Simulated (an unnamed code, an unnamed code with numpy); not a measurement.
# GaN under biaxial strain, [001] free, part 2 of 2

How do the gap, the valleys and the masses of GaN change in a film strained to its substrate, grown along [001]? The cell was relaxed beforehand at this level; its volume lies 0.5 % over that of the starting entry.

unnamed code; DFT r2SCAN, scalar-relativistic, plane waves, PAW; PAW set soft_1.

So far, gap on the ground-state mesh (eV): step 2 (tighter thresholds) 2.35; step 6 (band edges, strain -0.5 %) 2.38; step 8 (band edges, strain +0.5 %) 2.32; step 10 (band edges, strain -1 %) 2.40; step 12 (band edges, strain +1 %) 2.24.

The database entry behind the starting cell differs from later determinations by our own check (about 0.3 % short, ideal inner coordinate), so it need not match the best structure at ambient conditions.

### Step 14. Band edges, strain -1.5 %

The input, input.yaml:

```yaml
crystal:
  lattice:
    - [3.1354350818, 0.0, 0.0]
    - [-1.5677175409, 2.7153664327, 0.0]
    - [0.0, 0.0, 5.2204397737]
  atoms:
    - { symbol: Ga, position: [0.3333333333, 0.6666666667, 0.0009993008] }
    - { symbol: Ga, position: [0.6666666667, 0.3333333333, 0.5009993008] }
    - { symbol: "N", position: [0.3333333333, 0.6666666667, 0.3740006992] }
    - { symbol: "N", position: [0.6666666667, 0.3333333333, 0.8740006992] }
kpoints:
  mp_grid: { grid: [9, 9, 4] }
hamiltonian:
  xc: r2scan
  pseudopotentials: { kind: paw, paw: { folder: soft_1 } }
scf:
  occupations: { method: gaussian, width: 0.01 }
  n_extra_bands: 10
output:
  eigenvalues: true
  eigenstates:
    kpoints:
      - [0.0, 0.0, 0.0]
      - [0.00399216, -0.00199608, 0.0]
      - [0.0, 0.003457312, 0.0]
      - [0.0, 0.0, 0.00664687]
      - [0.002822883, 0.001033247, 0.0]
      - [0.002822883, -0.00385613, 0.0]
      - [0.002822883, -0.001411442, 0.004700047]
      - [0.002822883, -0.001411442, -0.004700047]
      [... 98 more points cut here ...]
basis:
  ecutwfc: 600.0
checkpoint:
  read: start.run
  write: ck
  compress: false
  write_wavefunctions: false
  write_every: 100000
```

On the command line:

```
$ dft run input.yaml --threads 4 --pin off --max-ram 9216MiB --backend cpu --events-out ev --progress --plain --runs-dir out
```

Wall time 14 s (4 threads of Intel Xeon at 2.50GHz (Skylake/Cascade Lake), shared host); peak memory 0.54 GiB; 52 s of CPU time.

Principal masses from central differences at 0.008 and 0.03 1/Å; none where several bands meet, where no mass tensor could be fitted or where the gap at the point is too small for a parabola. Band extrema:

```tsv
band	point	k1	k2	k3	valleys in the zone	degeneracy	E - E_VBM (eV)	direct gap there (eV)	m1 (m_e)	m2 (m_e)	m3 (m_e)	DOS mass of one valley (m_e)	conductivity mass (m_e)	non-parabolicity (1/eV)
conduction	Γ	0	0	0	1	1	2.414	2.414	0.17	0.201	0.201	0.19	0.189	-
valence	Γ	0	0	0	1	2	0	2.414	-	-	-	-	-	-
```

The gap is 2.414 eV, +61 meV against the first member of the series.

### Step 15. Cell, strain +1.5 %

The cell differs from the one that the last finished run ended in (a 3.135 → 3.231 Å, b 3.135 → 3.231 Å, c 5.220 → 5.147 Å).

The input, input.yaml:

```yaml
crystal:
  lattice:
    - [3.2309305665, 0.0, 0.0]
    - [-1.6154652832, 2.7980679485, 0.0]
    - [0.0, 0.0, 5.1470837116]
  atoms:
    - { symbol: Ga, position: [0.3333333333, 0.6666666667, -0.000889747] }
    - { symbol: Ga, position: [0.6666666667, 0.3333333333, 0.499110253] }
    - { symbol: "N", position: [0.3333333333, 0.6666666667, 0.375889747] }
    - { symbol: "N", position: [0.6666666667, 0.3333333333, 0.875889747] }
kpoints:
  mp_grid: { grid: [9, 9, 4] }
hamiltonian:
  xc: r2scan
  pseudopotentials: { kind: paw, paw: { folder: soft_1 } }
scf:
  occupations: { method: gaussian, width: 0.02 }
output:
  forces: true
  stress: true
  eigenvalues: true
basis:
  ecutwfc: 600.0
relax:
  adjacent_minimum: "off"
  f_tol: 0.001
  max_steps: 60
```

Elapsed: 28 s, on 4 threads; peak memory 0.51 GiB; 93 s of CPU time.

With a free strain of -0.70 %, built into this cell, the stress on the free axis is gone.

### Step 16. Band edges, strain +1.5 %

The input, input.yaml:

```yaml
crystal:
  lattice:
    - [3.2309305665, 0.0, 0.0]
    - [-1.6154652832, 2.7980679485, 0.0]
    - [0.0, 0.0, 5.1470837116]
  atoms:
    - { symbol: Ga, position: [0.3333333333, 0.6666666667, -0.0026308742] }
    - { symbol: Ga, position: [0.6666666667, 0.3333333333, 0.4973691258] }
    - { symbol: "N", position: [0.3333333333, 0.6666666667, 0.3776308742] }
    - { symbol: "N", position: [0.6666666667, 0.3333333333, 0.8776308742] }
kpoints:
  mp_grid: { grid: [9, 9, 4] }
hamiltonian:
  xc: r2scan
  pseudopotentials: { kind: paw, paw: { folder: soft_1 } }
scf:
  occupations: { method: gaussian, width: 0.01 }
  n_extra_bands: 10
output:
  eigenvalues: true
  eigenstates:
    kpoints:
      - [0.0, 0.0, 0.0]
      - [0.004113749, -0.002056874, 0.0]
      - [0.0, 0.003562611, 0.0]
      - [0.0, 0.0, 0.006553471]
      - [0.00290886, 0.001064716, 0.0]
      - [0.00290886, -0.003973576, 0.0]
      - [0.00290886, -0.00145443, 0.004634003]
      - [0.00290886, -0.00145443, -0.004634003]
      [... 98 more points cut here ...]
basis:
  ecutwfc: 600.0
checkpoint:
  read: start.run
  write: ck
  compress: false
  write_wavefunctions: false
  write_every: 100000
```

Run time: 14 s. Hardware: 4 threads; peak memory 0.5 GiB; 50 s of CPU time.

Principal masses from central differences at 0.008 and 0.03 1/Å; none where several bands meet, where no mass tensor could be fitted or where the gap at the point is too small for a parabola. Band extrema:

```tsv
band	point	k1	k2	k3	valleys in the zone	degeneracy	E - E_VBM (eV)	direct gap there (eV)	m1 (m_e)	m2 (m_e)	m3 (m_e)	DOS mass of one valley (m_e)	conductivity mass (m_e)	non-parabolicity (1/eV)
conduction	Γ	0	0	0	1	1	2.172	2.172	0.167	0.176	0.176	0.173	0.173	-
valence	Γ	0	0	0	1	1	0	2.172	0.15	2.16	2.16	0.887	0.395	-
```

The gap is 2.172 eV, -180 meV against the first member of the series.

### Step 17. Cell, strain -2 %

The cell differs from the one that the last finished run ended in (a 3.231 → 3.120 Å, b 3.231 → 3.120 Å, c 5.147 → 5.233 Å).

The input, input.yaml:

```yaml
crystal:
  lattice:
    - [3.1195191676, 0.0, 0.0]
    - [-1.5597595838, 2.7015828468, 0.0]
    - [0.0, 0.0, 5.2330637149]
  atoms:
    - { symbol: Ga, position: [0.3333333333, 0.6666666667, -0.000889747] }
    - { symbol: Ga, position: [0.6666666667, 0.3333333333, 0.499110253] }
    - { symbol: "N", position: [0.3333333333, 0.6666666667, 0.375889747] }
    - { symbol: "N", position: [0.6666666667, 0.3333333333, 0.875889747] }
kpoints:
  mp_grid: { grid: [9, 9, 4] }
hamiltonian:
  xc: r2scan
  pseudopotentials: { kind: paw, paw: { folder: soft_1 } }
scf:
  occupations: { method: gaussian, width: 0.02 }
output:
  forces: true
  stress: true
  eigenvalues: true
basis:
  ecutwfc: 600.0
relax:
  adjacent_minimum: "off"
  f_tol: 0.001
  max_steps: 60
```

It took 26 s on 4 threads; peak memory 0.56 GiB; 90 s of CPU time.

With a free strain of +0.95 %, built into this cell, the stress on the free axis is gone.

### Step 18. Band edges, strain -2 %

The input, input.yaml:

```yaml
crystal:
  lattice:
    - [3.1195191676, 0.0, 0.0]
    - [-1.5597595838, 2.7015828468, 0.0]
    - [0.0, 0.0, 5.2330637149]
  atoms:
    - { symbol: Ga, position: [0.3333333333, 0.6666666667, 0.0016670924] }
    - { symbol: Ga, position: [0.6666666667, 0.3333333333, 0.5016670924] }
    - { symbol: "N", position: [0.3333333333, 0.6666666667, 0.3733329076] }
    - { symbol: "N", position: [0.6666666667, 0.3333333333, 0.8733329076] }
kpoints:
  mp_grid: { grid: [9, 9, 4] }
hamiltonian:
  xc: r2scan
  pseudopotentials: { kind: paw, paw: { folder: soft_1 } }
scf:
  occupations: { method: gaussian, width: 0.01 }
  n_extra_bands: 10
output:
  eigenvalues: true
  eigenstates:
    kpoints:
      - [0.0, 0.0, 0.0]
      - [0.003971895, -0.001985948, 0.0]
      - [0.0, 0.003439762, 0.0]
      - [0.0, 0.0, 0.006662944]
      - [0.002808554, 0.001028002, 0.0]
      - [0.002808554, -0.003836556, 0.0]
      - [0.002808554, -0.001404277, 0.004711413]
      - [0.002808554, -0.001404277, -0.004711413]
      [... 98 more points cut here ...]
basis:
  ecutwfc: 600.0
checkpoint:
  read: start.run
  write: ck
  compress: false
  write_wavefunctions: false
  write_every: 100000
```

Elapsed: 12 s, on 4 threads; peak memory 0.53 GiB; 44 s of CPU time.

Principal masses from central differences at 0.008 and 0.03 1/Å; none where several bands meet, where no mass tensor could be fitted or where the gap at the point is too small for a parabola. Band extrema:

```tsv
band	point	k1	k2	k3	valleys in the zone	degeneracy	E - E_VBM (eV)	direct gap there (eV)	m1 (m_e)	m2 (m_e)	m3 (m_e)	DOS mass of one valley (m_e)	conductivity mass (m_e)	non-parabolicity (1/eV)
conduction	Γ	0	0	0	1	1	2.425	2.425	0.169	0.206	0.206	0.192	0.192	-
valence	Γ	0	0	0	1	2	0	2.425	-	-	-	-	-	-
```

The gap is 2.425 eV, +73 meV against the first member of the series.

### Step 19. Cell, strain +2 %

The cell differs from the one that the last finished run ended in (a 3.120 → 3.247 Å, b 3.120 → 3.247 Å, c 5.233 → 5.135 Å).

The input, input.yaml:

```yaml
crystal:
  lattice:
    - [3.2468464806, 0.0, 0.0]
    - [-1.6234232403, 2.8118515344, 0.0]
    - [0.0, 0.0, 5.134905766]
  atoms:
    - { symbol: Ga, position: [0.3333333333, 0.6666666667, -0.000889747] }
    - { symbol: Ga, position: [0.6666666667, 0.3333333333, 0.499110253] }
    - { symbol: "N", position: [0.3333333333, 0.6666666667, 0.375889747] }
    - { symbol: "N", position: [0.6666666667, 0.3333333333, 0.875889747] }
kpoints:
  mp_grid: { grid: [9, 9, 4] }
hamiltonian:
  xc: r2scan
  pseudopotentials: { kind: paw, paw: { folder: soft_1 } }
scf:
  occupations: { method: gaussian, width: 0.02 }
output:
  forces: true
  stress: true
  eigenvalues: true
basis:
  ecutwfc: 600.0
relax:
  adjacent_minimum: "off"
  f_tol: 0.001
  max_steps: 60
```

Elapsed: 25 s, on 4 threads; peak memory 0.51 GiB.

With a free strain of -0.94 %, built into this cell, the stress on the free axis is gone.

### Step 20. Band edges, strain +2 %

The input, input.yaml:

```yaml
crystal:
  lattice:
    - [3.2468464806, 0.0, 0.0]
    - [-1.6234232403, 2.8118515344, 0.0]
    - [0.0, 0.0, 5.134905766]
  atoms:
    - { symbol: Ga, position: [0.3333333333, 0.6666666667, -0.0031849875] }
    - { symbol: Ga, position: [0.6666666667, 0.3333333333, 0.4968150125] }
    - { symbol: "N", position: [0.3333333333, 0.6666666667, 0.3781849875] }
    - { symbol: "N", position: [0.6666666667, 0.3333333333, 0.8781849875] }
kpoints:
  mp_grid: { grid: [9, 9, 4] }
hamiltonian:
  xc: r2scan
  pseudopotentials: { kind: paw, paw: { folder: soft_1 } }
scf:
  occupations: { method: gaussian, width: 0.01 }
  n_extra_bands: 10
output:
  eigenvalues: true
  eigenstates:
    kpoints:
      - [0.0, 0.0, 0.0]
      - [0.004134013, -0.002067007, 0.0]
      - [0.0, 0.003580161, 0.0]
      - [0.0, 0.0, 0.006537965]
      - [0.002923189, 0.001069961, 0.0]
      - [0.002923189, -0.00399315, 0.0]
      - [0.002923189, -0.001461594, 0.004623039]
      - [0.002923189, -0.001461594, -0.004623039]
      [... 98 more points cut here ...]
basis:
  ecutwfc: 600.0
checkpoint:
  read: start.run
  write: ck
  compress: false
  write_wavefunctions: false
  write_every: 100000
```

Wall time 12 s (4 threads); peak memory 0.51 GiB.

Principal masses from central differences at 0.008 and 0.03 1/Å; none where several bands meet, where no mass tensor could be fitted or where the gap at the point is too small for a parabola. Band extrema:

```tsv
band	point	k1	k2	k3	valleys in the zone	degeneracy	E - E_VBM (eV)	direct gap there (eV)	m1 (m_e)	m2 (m_e)	m3 (m_e)	DOS mass of one valley (m_e)	conductivity mass (m_e)	non-parabolicity (1/eV)
conduction	Γ	0	0	0	1	1	2.1	2.1	0.165	0.172	0.172	0.17	0.17	-
valence	Γ	0	0	0	1	1	0	2.1	0.149	2	2	0.843	0.39	-
```

The gap is 2.100 eV, -252 meV against the first member of the series.

### Step 21. The series

This step: DFT r2SCAN, scalar-relativistic, plane waves, PAW; PAW set soft_1 (unnamed code with numpy post-processing).

In-plane strain imposed, axis 001 free. Series, by row:

```tsv
imposed strain	strain of the first free axis	strain of the second free axis	pressure (GPa)	volume (Å³/atom)	gap (eV)	VBM	CBM	electron conductivity mass (m_e)	hole conductivity mass (m_e)	next valence level below the top (eV)
-0.02	0.00955	-	6.45	11.03	2.425	Γ	Γ	0.192	1.37	-
-0.015	0.00712	-	4.76	11.11	2.414	Γ	Γ	0.189	1.4	-
-0.01	0.00474	-	3.11	11.2	2.397	Γ	Γ	0.187	1.42	-
-0.005	0.00237	-	1.53	11.29	2.377	Γ	Γ	0.184	1.48	0.083
0	0	-	0	11.37	2.352	Γ	Γ	0.182	1.54	-
0.005	-0.00237	-	-1.47	11.46	2.317	Γ	Γ	0.179	-	0.0078
0.01	-0.00474	-	-2.88	11.54	2.244	Γ	Γ	0.176	-	0.0487
0.015	-0.00704	-	-4.24	11.63	2.172	Γ	Γ	0.173	0.395	0.0858
0.02	-0.00938	-	-5.54	11.72	2.1	Γ	Γ	0.17	0.39	-
```

### Step 22. What came out

```yaml
strain_minus_2: gap 2.425 eV, electron conductivity mass 0.192 mₑ
strain_minus_1p5: gap 2.414 eV, electron conductivity mass 0.189 mₑ
strain_minus_1: gap 2.397 eV, electron conductivity mass 0.187 mₑ
strain_minus_0p5: gap 2.377 eV, electron conductivity mass 0.184 mₑ
strain_plus_0: gap 2.352 eV, electron conductivity mass 0.182 mₑ
strain_plus_0p5: gap 2.317 eV, electron conductivity mass 0.179 mₑ
strain_plus_1: gap 2.244 eV, electron conductivity mass 0.176 mₑ
strain_plus_1p5: gap 2.172 eV, electron conductivity mass 0.173 mₑ
strain_plus_2: gap 2.100 eV, electron conductivity mass 0.17 mₑ
```

What this shows: Under compression the gap changes by +36 meV for each per cent of compression (line through 5 points, worst residual 4 meV). Under tension the gap changes by -130 meV for each per cent of tension (line through 5 points, worst residual 15 meV). At small strain the free axis responds with -0.47 times the imposed strain, which is −2C13/C33 for this axis. The structure type is kept, and no dislocations or phase changes relieve the strain. Valleys keep the names that they have in the unstrained crystal. Masses in the series are curvatures where the edge is a single band and thermal averages where it is degenerate or crowded, so they are not all alike in kind. Semilocal functionals usually give gaps that are too small, and light masses that are too light along with them. Spin–orbit coupling is left out, which can shift and split bands of the heavier elements. The PAW files were made for PBE, whichever functional acts on the valence electrons.

[Launcher and loader lines and one remark on files are left out of these logs.]

[Logs are printed without paths, hosts, clocks, repeated set-up lines and the standing remarks that a program may print on its own settings, such as how far it seeks lower states.]

[Hosts, paths, dates, database ids (printed as entryN), source tags and the programs' standing remarks are cut or masked in the printed files.]
